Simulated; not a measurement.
## MgS (F-43m): heat capacity C_V against temperature, fitted and tested on a withheld row

System: MgS (F-43m), 1 Mg and 1 S in the cell. Cell as run: a = 3.997, b = 3.997, c = 3.997 Å, angles 60.0, 60.0, 60.0°, 2 atoms. From the study “Lattice dynamics of MgS (F-43m)”.

Method: DFT PBEsol, scalar-relativistic, plane waves, PAW. Settings shared by all rows: cutoff 420 eV, 8×8×8 k-mesh, 4×4×4 q-mesh, fixed occupations. The program's warnings: phonon interpolation lacks quadrupole term. Without the field, the optical modes at Γ form one degenerate level at 332 cm⁻¹. With the macroscopic field of the longitudinal modes the top of the zone-centre spectrum lies at 422 cm⁻¹, against 332 cm⁻¹ without it. These are harmonic frequencies at zero temperature: anharmonic shifts, linewidths and thermal expansion are left out.

Harmonic thermodynamic functions per atom, from the density of states. Interpolated from a 4×4×4 q mesh.

Results; the value marked ? is withheld:

| temperature (K) | heat capacity C_V (J/mol-atom/K) |
| --- | --- |
| 0 | 0.00 |
| 50 | 4.44 |
| 100 | 10.96 |
| 200 | 19.01 |
| 300 | 21.94 |
| 400 | 23.17 |
| 500 | 23.78 |
| 600 | 24.12 |
| 700 | 24.34 |
| 800 | 24.48 |
| 900 | 24.57 |
| 1000 | ? |

**Question.** Fit the rows given and predict the heat capacity C_V at temperature = 1000 K.

**Law.** At high temperature the harmonic heat capacity approaches 3R as C_V = 3R (1 − Θ²/20T² + b/T⁴), a parabola in 1/T², with Θ the second-moment Debye temperature. Only rows above 0.85 × 3R are used. In symbols, C_V = c0 + c1 w + c2 w², w = 10⁴/T², with heat capacity C_V in J/mol-atom/K.

**Fit.** Least squares on 7 rows gives c0 = 24.9394, c1 = -30.0808 and c2 = 27.8018.

```
temperature (K)         w  computed     fit  computed − fit
            300   0.11111     21.94  21.940           0.000
            400    0.0625     23.17  23.168           0.002
            500      0.04     23.78  23.781          -0.001
            600  0.027778     24.12  24.125          -0.005
            700  0.020408     24.34  24.337           0.003
            800  0.015625     24.48  24.476           0.004
            900  0.012346     24.57  24.572          -0.002
```

The intercept, 24.94, stands against 3R = 24.94 J/(mol K). From the linear term, Θ = √(−20 × 10⁴ c1 / c0) = 491 K.

**Prediction.** At temperature = 1000 K, w = 0.01, so the law predicts 24.641 J/mol-atom/K. The computed value is 24.64 J/mol-atom/K, within one unit of its last digit of the prediction. The row lies beyond the fitted rows, so this is an extrapolation. The miss is of the size of the rounding of the printed values.

The run (DFPT phonons, PBEsol, MgS, 2 atoms, k-mesh 8×8×8, cutoff 420 eV, q-mesh 4×4×4) took 85 s on 4 threads of AMD EPYC 7R43 (Zen 3), shared host.

[Logs are printed without paths, hosts, clocks, repeated set-up lines and the standing remarks that a program may print on its own settings, such as how far it seeks lower states.]

[Hosts, paths, dates, database ids (printed as entryN), source tags and the programs' standing remarks are cut or masked in the printed files.]
